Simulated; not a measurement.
# V_F (−1) in a 64-atom cell of KPF6 (R-3), part 2 of 2

Wanted: the geometry of V_F at charge −1 in KPF6 (R-3), and the states that it brings. We take a cell of 64 host atoms with 1 F taken out.

Plane-wave PAW DFT, PBEsol; relaxation and single points of a defect supercell at fixed charge in a uniform background.

So far: The structure; Relaxing the atoms, PBEsol.

### 3. Single point on the relaxed structure

Level of this step: plane-wave PAW DFT, PBEsol; single point of a charged defect supercell on the structure relaxed with PBEsol.

This run also reports how far each state near the gap is spread.

Input file qm1.point/input.yaml:

```yaml
crystal:
  checkpoint: "../qm1.relax.run"
  host: checkpoint
total_charge: -1
basis:
  ecutwfc: 420
  xc_grid: 2
hamiltonian:
  xc: pbesol
kpoints:
  mp_grid: { grid: [1, 1, 1], shift: [0.25, 0.25, 0.25] }
scf:
  occupations: { method: fixed }
  max_iter: 80
output:
  forces: true
  eigenvalues: true
  charged_corrections:
    epsilon: [1.88, 1.88, 1.92]
    static_epsilon: [7.64, 7.64, 5.17]
    defect_position: [0.631754, 0.461405, 0.609064]
  eigenstates: { localisation: true }
  populations: true
  band_densities: [{ bands: [v1, v1] }, { bands: [c1, c1] }]
  write_density: true
  write_potential: true
  volumetric_format: npy
  elf: true
checkpoint:
  read: "../qm1.relax.run"
  write: "../qm1.point.run"
  compress: false
  write_wavefunctions: false
  write_every: 100000
```

Command:

```bash
> dft run input.yaml --threads 4 --pin off --max-ram 6594MiB --backend cpu --events-out ev --progress --plain --runs-dir out
```

Numbers of over 12 decimals in the logs are rounded to 6 here.

The program printed:

```text
[...]
crystal.checkpoint: the structure is that of <dir>, a `relax` run, at its step 11: its result, under pbesol at a charge of -1 e; 63 atoms read, 0 with a starting moment; crystal.structure_sha256 for this input is
[...]
Crystal: 63 atoms, lattice volume = 872.244 Å³
Basis set: ecut = 420 eV, 17013 PW (Γ), exchange–correlation on 144×144×144 points (8 copies of the dense FFT grid, shifted against one another)
Bands: 284, of which v1, the nominal top of the filled ones, is band 221 counted from 1 (220 counted from 0)
Symmetry: 1 space group operations
[...]
k-points: 1
[...]
Stability of the state it starts from, as read at its close in the unpolarized treatment: not read negative (Ritz values of 1 − χ₀K, real part plus size of imaginary part, from 1.0 to 1.1, by its mixing steps under no symmetry)
[...]
SCF iter   1: F=—  HF=-55709.784856 eV  |F-HF|=—  |Δ(HF+E_count)|=         —  Δρ=1.26e-6  dr2=1.12e-8  ethr=8.02e-12  ⟨swp⟩=3.0  Hψ=692  notcnv=0
[...]
SCF iter   2: F=-55709.784856 eV  HF=-55709.784856 eV  |F-HF|=4.54e-9  |Δ(HF+E_count)|=   5.47e-9  Δρ=6.26e-7  dr2=4.21e-9  ethr=2.54e-12  ⟨swp⟩=9.0  Hψ=1442  notcnv=0
SCF 1 converged in 2 iterations: F = -55709.784856 eV  dr2 = 4.21e-9
[...]
SCF converged after 2 iterations
Free energy (F): -55709.784856 eV
[...]
Internal energy: -55709.784856 eV  (E = F + TS)
E sigma→0 (E₀):  -55709.784856 eV
Fermi energy:    4.283114 eV
[...]
--- Forces (eV/Å), atoms counted from 1 ---
  atom   1  K      0.00244947     0.00100519    -0.00203563
  atom   2  P     -0.01473594    -0.00068445    -0.00007764
  [... 11 atoms left out ...]
  atom  14  F     -0.00241277     0.00660601     0.00250358
  [... 8 atoms left out ...]
  atom  23  F      0.00109868    -0.00172439    -0.00071598
  [... 8 atoms left out ...]
  atom  32  F     -0.00086291     0.00129297     0.00022779
  [... 4 atoms left out ...]
  atom  37  F     -0.00110478    -0.00357085     0.00167018
  [... 3 atoms left out ...]
  atom  41  K     -0.00067349    -0.00243114     0.00074031
  [... 2 atoms left out ...]
  atom  44  F     -0.00123344     0.00345796     0.00323784
  atom  45  F     -0.00252026    -0.00188979     0.00272675
  [... 5 atoms left out ...]
  atom  51  F      0.00244906     0.00018411     0.00197079
  [... 4 atoms left out ...]
  atom  56  K     -0.00146688    -0.00127826     0.00220333
  atom  57  P     -0.00204120    -0.00360375    -0.00433652
  [... 6 atoms left out ...]
  max |Σ_I F_I| component: 4.56e-5 eV/Å
[...]
F Makov-Payne    = n/a  (the rows are of the electrons' constant alone; dft place-levels tells what screens the charge)
[...]
--- Band table (eV) ---
[...]
--- Löwdin populations: 63 sites ---
  site symbol       q [e]
     0      K      8.1980
     1      P      2.6018
  [... 11 atoms left out ...]
    13      F      7.5557
  [... 8 atoms left out ...]
    22      F      7.4666
  [... 8 atoms left out ...]
    31      F      7.5577
  [... 4 atoms left out ...]
    36      F      7.5554
  [... 3 atoms left out ...]
    40      K      8.1850
  [... 2 atoms left out ...]
    43      F      7.4617
    44      F      7.4630
  [... 5 atoms left out ...]
    50      F      7.5581
  [... 4 atoms left out ...]
    55      K      8.2034
    56      P      3.6089
  [... 6 atoms left out ...]
  spilling = 0.008460 (of n_electrons = 442.000000)
--- Band densities, each state counted as filled ---
  window                                       electrons  max residual (eV)  cut levels
  bands: [v1, v1]                               2.000000             1.2e-9           0
  bands: [c1, c1]                               2.000000             1.1e-4           0
```

Wall time 10 s (4 threads of Arm Neoverse V2, shared host); peak memory 1.5 GiB; 39 s of CPU time.

States next to the filling edge at the first k-point, on the run's own zero (eigenstates.tsv). The participation number counts the atoms that a state is spread over, of 63; bands count from 0.

```
spin  band  energy (eV)  occupation  participation  largest share on  share
both   215        0.805        2.00            4.5               F32   0.25
both   216        0.999        2.00            4.5               F37   0.26
both   217        1.206        2.00            4.1               F32   0.31
both   218        1.216        2.00            4.1               F51   0.30
both   219        1.451        2.00            4.6               F32   0.26
both   220        4.283        2.00            3.9               P57   0.45
both   221        8.208        0.00           56.4               P18   0.04
both   222        8.693        0.00           38.1               P42   0.07
both   223        8.798        0.00           37.8               P26   0.05
both   224        9.058        0.00           27.9                P2   0.11
both   225        9.287        0.00           26.4               P18   0.09
```

Under PBEsol at one point at (¼, ¼, ¼), the highest filled state is spread over 4 of 63 atoms, and the lowest empty one, 3.92 eV above it, is spread over 56 of 63 atoms.

Valence electrons by atom (Löwdin), nearest atoms first, with the excess over far atoms of the same element, which can also hold differences between inequivalent host sites (the log counts sites from 0):

```
atom  distance from the centre (Å)  electrons  excess
 P57                          1.49      3.609   1.006
 F51                          2.41      7.558   0.100
 F32                          2.42      7.558   0.099
 F37                          2.57      7.555   0.097
 F14                          2.58      7.556   0.097
 F45                          2.73      7.463   0.005
 F44                          2.77      7.462   0.003
 K56                          2.80      8.203   0.020
```

Smooth density of the highest filled band in the ac plane at fractional y = 0.463, through the centre, with atoms of F and P within 0.45 Å of it.

Values in Å⁻³, 13 rows by 16 columns, each cell a mean:
```
0.00 0.00 0.00 0.00 0.00 0.00 0.00 0.00 0.00 0.00 0.00 0.00 0.00 0.00 0.00 0.00
0.00 0.00 0.00 0.00 0.00 0.00 0.00 0.00 0.00 0.00 0.00 0.00 0.00 0.00 0.00 0.00
0.00 0.00 0.00 0.00 0.00 0.00 0.00 0.00 0.00 0.00 0.00 0.00 0.00 0.00 0.00 0.00
0.00 0.00 0.00 0.00 0.00 0.00 0.00 0.00 0.01 0.01 0.01 0.00 0.00 0.00 0.00 0.00
0.00 0.00 0.00 0.00 0.00 0.00 0.00 0.02 0.08 0.10 0.04 0.01 0.00 0.00 0.00 0.00
0.00 0.00 0.00 0.00 0.00 0.00 0.00 0.08 0.39 0.40 0.10 0.02 0.00 0.00 0.00 0.00
0.00 0.00 0.00 0.00 0.00 0.00 0.00 0.03 0.16 0.23 0.05 0.01 0.00 0.00 0.00 0.00
0.00 0.00 0.00 0.00 0.00 0.00 0.00 0.01 0.01 0.01 0.00 0.00 0.00 0.00 0.00 0.00
0.00 0.00 0.00 0.00 0.00 0.00 0.00 0.00 0.00 0.00 0.00 0.00 0.00 0.00 0.00 0.00
0.00 0.00 0.00 0.00 0.00 0.00 0.00 0.00 0.00 0.00 0.00 0.00 0.00 0.00 0.00 0.00
0.00 0.00 0.00 0.00 0.00 0.00 0.00 0.00 0.00 0.00 0.00 0.00 0.00 0.00 0.00 0.00
0.00 0.00 0.00 0.00 0.00 0.00 0.00 0.00 0.00 0.00 0.00 0.00 0.00 0.00 0.00 0.00
0.00 0.00 0.00 0.00 0.00 0.00 0.00 0.00 0.00 0.00 0.00 0.00 0.00 0.00 0.00 0.00
```
Columns run along a (9.7 Å), rows up along c (9.7 Å). Atoms in or near the plane, at fractional coordinates: F at (0.13, 0.12), F at (0.11, 0.62), P at (0.00, 0.00), P at (0.99, 0.50), F at (0.63, 0.10), P at (0.50, 0.99), P at (0.51, 0.51).

Smooth density of the lowest empty band in the ac plane at fractional y = 0.463, through the centre, with atoms of F and P within 0.45 Å of it.

Values in units of 1e-2 Å⁻³, 13 rows by 16 columns, each cell a mean:
```
2.0 0.6 0.1 0.1 0.1 0.0 0.4 1.6 1.2 0.4 0.1 0.1 0.1 0.1 0.7 2.7
0.2 0.1 0.1 0.2 0.1 0.0 0.1 0.3 0.2 0.2 0.1 0.2 0.2 0.1 0.1 0.3
0.1 0.1 0.2 0.3 0.2 0.1 0.0 0.0 0.0 0.1 0.3 0.4 0.4 0.2 0.1 0.1
0.1 0.1 0.2 0.2 0.2 0.1 0.0 0.0 0.1 0.2 0.3 0.5 0.5 0.3 0.2 0.2
0.1 2.1 0.4 0.1 0.1 0.0 0.0 0.0 0.1 0.2 0.3 0.3 0.3 0.2 0.1 0.1
0.8 1.4 0.2 0.0 0.0 0.0 0.0 0.3 0.4 0.3 0.1 0.1 0.1 0.0 0.1 0.9
1.4 0.5 0.1 0.1 0.0 0.0 0.2 0.7 0.5 0.3 0.0 0.0 0.1 0.1 0.7 1.7
0.4 0.1 0.1 0.1 0.1 0.0 0.1 0.3 0.3 0.1 0.0 0.0 0.0 0.0 0.3 0.9
0.0 0.1 0.2 0.2 0.1 0.0 0.0 0.0 0.0 0.0 0.0 0.1 0.1 0.0 0.0 0.0
0.1 0.2 0.3 0.3 0.3 0.1 0.1 0.0 0.0 0.0 0.1 0.2 0.2 0.2 0.1 0.1
0.1 0.2 0.3 0.4 0.3 0.2 0.1 0.1 0.1 0.0 0.1 0.2 0.3 0.2 0.1 0.1
0.6 3.3 2.4 0.1 0.2 0.1 0.0 0.2 0.3 1.4 1.6 0.2 0.2 0.1 0.0 0.4
2.5 1.0 0.2 0.1 0.1 0.1 0.2 1.0 1.3 0.6 0.4 0.1 0.1 0.1 0.4 2.1
```
Columns run along a (9.7 Å), rows up along c (9.7 Å). Atoms in or near the plane, at fractional coordinates: F at (0.13, 0.12), F at (0.11, 0.62), P at (0.00, 0.00), P at (0.99, 0.50), F at (0.63, 0.10), P at (0.50, 0.99), P at (0.51, 0.51).

Valence density in the ac plane at fractional y = 0.463, through the centre, with atoms of F and P within 0.45 Å of it. It is the smooth field of the valence electrons, not physical close to the nuclei.

Ten steps, logarithmic in the rise over the least value, from '_' (0 e/Å³) to '@' (11 e/Å³), each cell a mean:
```
--==--::..______....----------==::..________..::------
==++==::..______::--====--==++++--..______..::======--
======::______..--==++==--==++**==::______::==++++----
::--::..______..--====--::--++++--..______::======::::
......__________..::::....::::::..________..::::::..__
______________________________________________________
__..::--::..__________________________________________
..==**##++::__________________________________________
--**@@@@##--..______..............____________..::....
==**%%@@**--____....::::::------::..________::--==----
==++++++--..____..::--------====--..______..--==++====
--==--::..______..::----------==--..______..::======--
====--..________..::::----------::..________..::------
====--..________..::--------==--::..______..::------==
====--..________::--==--::--==--::..______..--====----
::::..__________..----::::::----::..______..--==--::::
....____________............::::..________..::::::..__
______________________________________________________
____..::::..____________________......________________
__::==****==..________________::==++==::______________
::==##@@@@++::________......::==##%%##==..____........
--++##@@%%++..______..::::::--**@@@@%%==..__..::------
--==++**++::______..--====--==++####++::____..--======
::------..________..--====----====--::..____..::====--
```
Columns run along a (9.7 Å), rows up along c (9.7 Å). Atoms in or near the plane, at fractional coordinates: F at (0.13, 0.12), F at (0.11, 0.62), P at (0.00, 0.00), P at (0.99, 0.50), F at (0.63, 0.10), P at (0.50, 0.99), P at (0.51, 0.51).

From the caveats of place-levels on the PBEsol run of this state at one point at (¼, ¼, ¼), each cut to its opening words:

- charge −1: how wide its charge is, is not read beside other atoms or cores, and a band state would take no correction
- charge −1: its alignment with the host at atomic sites is doubtful: the mean over the far sites moves by -0.1778 eV from their farther parts to their nearer, more than [...]

### 4. Summary of results

| Quantity | Value |
| --- | --- |
| charge | −1 |
| total moment | none, the run has no spin polarisation |
| energy gained in the first finished relaxation of this state as set up | 3.74 eV, from the randomly displaced start |
| largest displacement from the ideal sites | 0.27 Å |
| atoms nearest to the centre | P 1.49, F 2.41, F 2.42, F 2.57, F 2.58, F 2.73, F 2.77 Å |
| correction by place-levels, image charge and alignment (PBEsol) | 0.42 eV |
| highest filled state at the first k-point | spread over 4 of 63 atoms |
| lowest empty state at the first k-point | 3.92 eV above it, spread over 56 of 63 atoms |

What this shows: At charge −1 the cell relaxes by 3.74 eV from its start (a figure that depends in part on that start) in its first finished relaxation; after the last one (PBEsol) atoms stand up to 0.27 Å from the ideal sites; at the first k-point the highest filled state is spread over 4 of 63 atoms and the lowest empty one lies 3.92 eV above it. place-levels (PBEsol) holds charge −1 at 0 μB, and puts (0/−1) at 4.88 eV above the valence top, with a gap of 7.25 eV. The energy fell by 3.737 eV from the randomly displaced start; against the sites as typed, F14 ends farthest off, by 0.27 Å, once the mean shift is taken out. Limits: one k-point off the zone centre stands for the whole zone; PBEsol makes the gap too small and tends to spread out bound carriers.

[Logs are printed without paths, hosts, clocks, repeated set-up lines and the standing remarks that a program may print on its own settings, such as how far it seeks lower states.]

[Hosts, paths, dates, database ids (printed as entryN), source tags and the programs' standing remarks are cut or masked in the printed files.]

[A defect's name tells the site on which it was built; relaxed atoms can leave that site.]

[For some hosts the program warned that the k-mesh of the response run may be too coarse for force constants and the static dielectric constant; such warnings are not shown here.]
